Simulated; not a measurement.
# InSe (P-6m2): the dielectric response by several routes, part 2 of 2

Wanted: ε∞ of InSe (P-6m2) from perturbation theory, a sum over states and the RPA step of G0W0, with cost.

Linear response on LDA, plane waves, PAW. Known limits of the many-body steps: not at the basis limit; screening runs away on this mesh; no spin-orbit coupling; coarse k mesh.

So far. Step 2 (Response to a homogeneous field): One over ε∞ averages 0.10, well under the quarter of exact exchange in PBE0, which by this rule of thumb may open the gap too far. Step 3 (Independent-particle spectrum): The sum gives ε∞ = 9.80 and 16.64 without local fields.

## 3. Independent-particle spectrum (continued)

Level of this step: independent-particle optics on LDA, plane waves, PAW.

Independent particles, no local fields, Gaussian width 0.2 eV. ε₁ against photon energy:

| photon energy (eV) | xx=yy | zz |
| --- | --- | --- |
| 0.0 | 9.76 | 16.6 |
| 0.5 | 9.93 | 12.2 |
| 1.0 | 10.3 | 11.0 |
| 1.5 | 11.3 | 11.7 |
| 2.0 | 12.4 | 13.9 |
| 2.5 | 14.8 | 19.1 |
| 3.0 | 17.0 | 10.3 |
| 3.5 | 11.2 | 0.0129 |
| 4.0 | 5.13 | -1.02 |
| 4.5 | 0.184 | 1.09 |
| 5.0 | -2.38 | 1.23 |
| 5.5 | -0.00538 | -0.483 |
| 6.0 | -0.00678 | 0.0468 |
| 6.5 | -4.81 | -3.13 |
| 7.0 | -4.06 | -2.68 |
| 7.5 | -3.20 | -1.47 |
| 8.0 | -2.48 | -0.591 |
| 8.5 | -1.82 | -0.872 |
| 9.0 | -1.65 | -1.47 |
| 9.5 | -1.51 | -1.20 |
| 10.0 | -1.35 | -1.13 |
| 10.5 | -1.17 | -0.942 |
| 11.0 | -1.05 | -0.761 |
| 11.5 | -0.843 | -0.620 |
| 12.0 | -0.607 | -0.422 |
| 12.5 | -0.403 | -0.391 |
| 13.0 | -0.245 | -0.307 |
| 13.5 | -0.0989 | -0.220 |
| 14.0 | -0.00267 | -0.0671 |
| 14.5 | 0.0763 | 0.0861 |
| 15.0 | 0.111 | 0.175 |
| 15.5 | 0.233 | 0.318 |
| 16.0 | 0.347 | 0.363 |
| 16.5 | 0.358 | 0.388 |
| 17.0 | 0.312 | 0.293 |
| 17.5 | 0.430 | 0.482 |
| 18.0 | 0.588 | 0.458 |
| 18.5 | 0.582 | 0.477 |
| 19.0 | 0.394 | 0.137 |
| 19.5 | 0.423 | 0.343 |
| 20.0 | 0.534 | 0.494 |
| 20.5 | 0.540 | 0.580 |
| 21.0 | 0.582 | 0.596 |
| 21.5 | 0.559 | 0.566 |
| 22.0 | 0.584 | 0.578 |
| 22.5 | 0.624 | 0.619 |
| 23.0 | 0.656 | 0.648 |
| 23.5 | 0.702 | 0.690 |
| 24.0 | 0.717 | 0.733 |
| 24.5 | 0.732 | 0.714 |
| 25.0 | 0.727 | 0.713 |

## 4. RPA screening from the G0W0 run

G0W0 replaces the xc potential by the self-energy, built once from these orbitals. Only a window of levels is corrected, while the sums run over the empty bands that the input names.

This step: G0W0 on LDA, plane waves, PAW.

input.yaml reads:

```yaml
crystal:
  lattice:
    - [3.9748709455, 0.0, 0.0]
    - [-1.9874354728, 3.4423392156, 0.0]
    - [0.0, 0.0, 16.2636494814]
  atoms:
    - { symbol: In, position: [0.0, 0.0, 0.5842950809] }
    - { symbol: In, position: [0.0, 0.0, 0.4157049191] }
    - { symbol: In, position: [0.3333333333, 0.6666666667, 0.9156997426] }
    - { symbol: In, position: [0.3333333333, 0.6666666667, 0.0843002574] }
    - { symbol: Se, position: [0.6666666667, 0.3333333333, 0.8378264049] }
    - { symbol: Se, position: [0.6666666667, 0.3333333333, 0.1621735951] }
    - { symbol: Se, position: [0.3333333333, 0.6666666667, 0.6621026916] }
    - { symbol: Se, position: [0.3333333333, 0.6666666667, 0.3378973084] }
kpoints:
  mp_grid: { grid: [6, 6, 2] }
hamiltonian:
  xc: lda
scf:
  occupations: { method: fixed }
gw:
  n_empty_bands: 837
  ecut_chi: 140.0
  qp_bands: [v2, c2]
  qp_kpoints: band_edges
  screening: { model: contour_deformation }
```

Started as:

```console
> dft run input.yaml --threads 3 --pin off --max-ram 92160MiB --backend cuda --events-out ev --progress --plain --runs-dir out --devices 1 --max-vram 13GiB
```

Numbers of over 12 decimals in the logs are rounded to 6 here.

The program printed:

```text
GPUs: using 1 of 1 available (devices: 1).
[...]
GPU FFT provider: cuFFT
GPU libraries: cuBLAS 13.8.2, cuFFT 12.4.0, cuSOLVER 12.3.4
Crystal: 8 atoms, lattice volume = 222.533 Å³
Basis set: ecut = 420 eV, 4387 PW (Γ)
Bands: 70, of which v1, the nominal top of the filled ones, is band 58 counted from 1 (57 counted from 0)
Symmetry: 12 space group operations
[...]
k-points: 14 of 72 (time reversal used)
[...]
8    60     10.0345    -7.8506    -3.9757   -12.0685  0.6423    10.2542    10.2767  root
[...]
13    57      5.6484   -15.0796     1.3683   -13.3649  0.6281     5.3112     5.3020  root ?
    13    58      6.0677   -16.1555     1.4752   -14.3325  0.6258     5.7290     5.7199  root ?
    13    59      9.0641    -7.3957    -3.6879   -11.2195  0.6489     9.2223     9.2000  root ?
    13    60      9.4091    -7.5732    -3.6631   -11.3546  0.6450     9.5393     9.5273  root ?
[key lines of the parts left out:]
SCF converged after 8 iterations
Free energy (F): -43365.489245 eV
Fermi energy:    7.715558 eV
```

It took 3.4 min on 1 × NVIDIA H100 80GB HBM3 (shared by 6 runs) with 3 threads of AMD EPYC 7R13 (Zen 3), shared host; peak memory 4.3 GiB.

This step gave:

```yaml
bands_summed: 895
rpa_eps_infinity_on_this_mesh_eigenvalues: 9.259, 9.259, 304.9
plane_waves_in_the_screening_matrix: 823
g0w0_gap_on_the_mesh: 0.8078 eV
k_of_the_valence_top: 0, 0, 0
k_of_the_conduction_bottom: 0, 0, 0
starting_gap_on_the_mesh: 0.1714 eV
least_direct_g0w0_gap_on_the_computed_points: 0.8078 eV
```

The gap on the mesh goes from 0.17 eV to 0.81 eV, a correction of +0.64 eV. The program marks an edge row as in doubt. Between the two edge states, bare exchange in place of the xc potential would open the gap by 4.97 eV, and correlation takes back 4.34 eV.

Mean over the mesh in bins of 0.25 1/Å. Table of static inverse dielectric function, diagonal by length of q+G:

```
length of q+G (Å⁻¹)  static inverse dielectric function, diagonal
               0.33                                         0.155
               0.53                                         0.202
               0.76                                         0.266
               1.03                                         0.352
               1.26                                         0.430
               1.50                                         0.502
               1.75                                         0.573
               2.00                                         0.637
               2.24                                         0.695
               2.49                                         0.743
               2.75                                         0.783
               3.00                                         0.818
               3.25                                         0.847
               3.50                                         0.873
               3.75                                         0.895
               4.01                                         0.914
               4.26                                         0.929
               4.50                                         0.942
               4.75                                         0.952
               5.00                                         0.961
               5.25                                         0.968
               5.50                                         0.974
               5.75                                         0.979
               5.97                                         0.983
```

## 5. The values together

Times are wall times on 1 × NVIDIA H100 80GB HBM3 (shared by 6 runs) with 3 threads of AMD EPYC 7R13 (Zen 3), shared host, good to a factor of about two.

```csv
method,mesh,"ε∞, low",middle,high,mean,time
perturbation theory (local fields and xc kernel),6×6×2 (response on 1152 points),8.94,8.94,13.48,10.45,2.2 min
sum over states (no local fields),6×6×2,9.80,9.80,16.64,12.08,4.1 min
"RPA with local fields, on the GW mesh",6×6×2,9.26,9.26,304.86,107.79,3.4 min
```

## 6. What came out

| Property | Result |
| --- | --- |
| perturbation theory (local fields and xc kernel) | 8.94, 8.94, 13.48 |
| sum over states (no local fields) | 9.80, 9.80, 16.64 |
| RPA with local fields, on the GW mesh | 9.26, 9.26, 304.86 |

What this shows: Mean Born effective charge: In1 2.01, In3 2.00, Se5 -2.03, Se7 -1.98 e. Distinct peaks of the ε₂ (xx=yy) stand at 3.5 and 6.1 eV; the one at 3.5 eV is strongest. The most distinct maxima of the loss function (xx=yy) lie at 15.2 and 19.2 eV, the highest at 15.2 eV. The sum without local fields gives 12.08 in the mean against 10.45 by perturbation theory; local fields lower ε∞ and the xc kernel gives part of it back, though the sum also carries the error of its own mesh. The RPA values on the 6×6×2 mesh average 10.31 times those of perturbation theory (means 107.79 and 10.45, which can hide unlike anisotropies). Without the xc kernel RPA should lie a little lower; it lies higher here. Perturbation theory sums its response on a denser mesh of its own, so the coarser sum of the GW run is the likely cause. LDA usually puts the gap too low, which tends to raise ε∞. Ions are clamped, so the lattice part of the static constant is not in these numbers.

[Paths, hosts, dates, memory and timing lines, banners, echoed tables and standing remarks are left out of the program output.]

[Logs are printed without paths, hosts, clocks, repeated set-up lines and the standing remarks that a program may print on its own settings, such as how far it seeks lower states.]

[Runs of the session that timed out or met a known fault of the program may be left out.]

[Cells called generated may have been cut or substituted from an entry of the Crystallography Open Database or the Materials Project.]

[Hosts, paths, dates, database ids (printed as entryN), source tags and the programs' standing remarks are cut or masked in the printed files.]
